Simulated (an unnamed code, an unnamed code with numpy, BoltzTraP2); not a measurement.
# SiC (Moissanite 3C): gap and masses at several levels of theory, part 2 of 2

Which level of theory is worth its cost for the band edges of SiC (Moissanite 3C)?

unnamed code; DFT PBE, scalar-relativistic, plane waves, PAW (the session's first sound run).

So far, gap on the ground-state mesh (eV): step 2 (run at the given cell, PBE) 1.36; step 7 (curvature at the band edges, PBEsol) 1.24; step 8 (self-consistent run, r2SCAN) 1.71; step 9 (curvature at the band edges, r2SCAN) 1.71; step 10 (self-consistent run, PBE with spin–orbit coupling, PBE spin-orbit) 1.35.

**11. Effective masses, PBE with spin–orbit coupling (continued)**

Principal masses from central differences at 0.008 and 0.03 1/Å; none where several bands meet, where no mass tensor could be fitted or where the gap at the point is too small for a parabola. Band extrema:

```
      band  point  k1    k2    k3  valleys in the zone  degeneracy  E - E_VBM (eV)  direct gap there (eV)  m1 (m_e)  m2 (m_e)  m3 (m_e)  DOS mass of one valley (m_e)  conductivity mass (m_e)  non-parabolicity (1/eV)
conduction      X   0  -0.5  -0.5                    3           2           1.355                  4.539     0.218     0.218     0.631                         0.311                    0.279                        -
   valence      Γ   0     0     0                    1           4               0                  6.209         -         -         -                             -                        -                        -
```

The gap goes from 1.36 eV at the first level to 1.35 eV, with spin–orbit coupling as the only change.

**12. Ground state, r2SCAN with spin–orbit coupling**

The same cell under r2SCAN with spin–orbit coupling, with the cutoff that its files recommend.

This step: DFT r2SCAN, spin-orbit coupling, plane waves, PAW (unnamed code).

Contents of input.yaml:

```yaml
crystal:
  lattice:
    - [0.0, 2.179, 2.179]
    - [2.179, 0.0, 2.179]
    - [2.179, 2.179, 0.0]
  atoms:
    - { symbol: Si, position: [0.0, 0.0, 0.0] }
    - { symbol: C, position: [0.75, 0.75, 0.75] }
kpoints:
  mp_grid: { grid: [10, 10, 10] }
hamiltonian:
  xc: r2scan
  pseudopotentials: { kind: paw_fr }
scf:
  occupations: { method: gaussian, width: 0.01 }
output:
  forces: true
  stress: true
  eigenvalues: true
  populations: true
magnetization:
  noncollinear: true
  spin_orbit: true
```

Started as:

```console
$ dft run input.yaml --threads 4 --pin off --max-ram 9216MiB --backend cpu --events-out ev --progress --plain --runs-dir out
```

Wall time 1.5 s (4 threads of Intel Xeon 6975P-C (Granite Rapids), shared host); peak memory 0.5 GiB; 5.1 s of CPU time.

This step gave:

```yaml
free_energy: -891.1293 eV
pressure: -0.2585 GPa
energy_per_atom: -445.5647 eV
gap_on_the_ground_state_mesh: 1.710 eV
direct_gap_on_the_ground_state_mesh: 5.040 eV
```

Against step 10 (now r2SCAN spin-orbit and cutoff 500 eV), the gap on the ground-state mesh goes from 1.35 to 1.71 eV and the direct gap on the ground-state mesh goes from 4.54 eV to 5.04 eV. The first move goes the expected way: in the generalised Kohn-Sham scheme the meta-GGA's τ-dependent potential widens gaps.

**13. Curvature at the band edges, r2SCAN with spin–orbit coupling**

The geometry of step 11 again, with the functional and the cutoff changed.

input.yaml, the sections that differ from step 12:

```yaml
scf:
  occupations: { method: gaussian, width: 0.01 }
  n_extra_bands: 16
output:
  eigenvalues: true
  eigenstates:
    kpoints:
      - [0.0, -0.5, -0.5]
      - [0.0, -0.497225611, -0.497225611]
      - [0.002774389, -0.5, -0.497225611]
      - [0.002774389, -0.497225611, -0.5]
      - [0.001961789, -0.498038211, -0.496076421]
      - [-0.001961789, -0.498038211, -0.5]
      - [0.001961789, -0.496076421, -0.498038211]
      - [-0.001961789, -0.5, -0.498038211]
      [... 98 more points cut here ...]
checkpoint:
  read: start.run
  write: ck
  compress: false
  write_wavefunctions: false
  write_every: 100000
# crystal, kpoints, hamiltonian, magnetization: as in step 12
```

It took 2.7 s on 4 threads; peak memory 0.49 GiB.

This step gave:

* gap: 1.710 eV
* valence splittings: 0.0137 eV below the top, at the valence-band maximum
* split-off energy at Γ: 0.0137 eV
* least direct gap at the extrema: 5.040 eV

Principal masses from central differences at 0.008 and 0.03 1/Å; none where several bands meet, where no mass tensor could be fitted or where the gap at the point is too small for a parabola. Band extrema:

```
      band  point  k1    k2    k3  valleys in the zone  degeneracy  E - E_VBM (eV)  direct gap there (eV)  m1 (m_e)  m2 (m_e)  m3 (m_e)  DOS mass of one valley (m_e)  conductivity mass (m_e)  non-parabolicity (1/eV)
conduction      X   0  -0.5  -0.5                    3           2            1.71                   5.04     0.226     0.226     0.641                          0.32                    0.288                        -
   valence      Γ   0     0     0                    1           4               0                  6.797         -         -         -                             -                        -                        -
```

The gap goes from 1.36 eV at the first level to 1.71 eV.

**14. The levels side by side**

This step: a comparison of the levels above (unnamed code with numpy post-processing).

Conductivity masses. Electrons: from the curvature at the edge. Holes: thermal values at 300 K, over all valleys and branches. CPU times add up the ground-state, band and mass runs of each level on shared hosts; where the first level's ground state is a relaxation, they do not compare like with like.

```
                           level  gap (eV)  VBM  CBM  electron conductivity mass (mₑ)  hole conductivity mass (mₑ)  CPU (s)
                        PBE, PAW     1.359    Γ    X                            0.279                        0.579        6
                        LDA, PAW     1.317    Γ    X                            0.286                         0.57        5
                     PBEsol, PAW     1.244    Γ    X                            0.278                        0.561        5
                     r2SCAN, PAW     1.714    Γ    X                            0.288                        0.539        8
   PBE, spin-orbit coupling, PAW     1.355    Γ    X                            0.279                        0.584       19
r2SCAN, spin-orbit coupling, PAW     1.710    Γ    X                            0.288                        0.562       34
```

**15. Results**

| Property | Result |
| --- | --- |
| PBE, PAW | gap 1.36 eV, Γ to X, electron conductivity mass 0.279 mₑ |
| LDA, PAW | gap 1.32 eV, Γ to X, electron conductivity mass 0.286 mₑ |
| PBEsol, PAW | gap 1.24 eV, Γ to X, electron conductivity mass 0.278 mₑ |
| r2SCAN, PAW | gap 1.71 eV, Γ to X, electron conductivity mass 0.288 mₑ |
| PBE, spin-orbit coupling, PAW | gap 1.35 eV, Γ to X, electron conductivity mass 0.279 mₑ |
| r2SCAN, spin-orbit coupling, PAW | gap 1.71 eV, Γ to X, electron conductivity mass 0.288 mₑ |

The electron mass moves less than the gap (0.28 to 0.29 mₑ), so the choice among these levels matters little for it. At the common cell the levels leave pressures from -4.4 to 3.3 GPa; each relaxed on its own would give another gap. Spin–orbit coupling changes the gap by 0.00 eV. Every level here is semilocal, and such functionals tend to give gaps that are too small, so their spread is no measure of the error. All levels share one cell, so the differences come from the level of theory, with the cutoffs and files that go with it.

[Launcher and loader lines and one remark on files are left out of these logs.]

[Logs are printed without paths, hosts, clocks, repeated set-up lines and the standing remarks that a program may print on its own settings, such as how far it seeks lower states.]

[Hosts, paths, dates, database ids (printed as entryN), source tags and the programs' standing remarks are cut or masked in the printed files.]
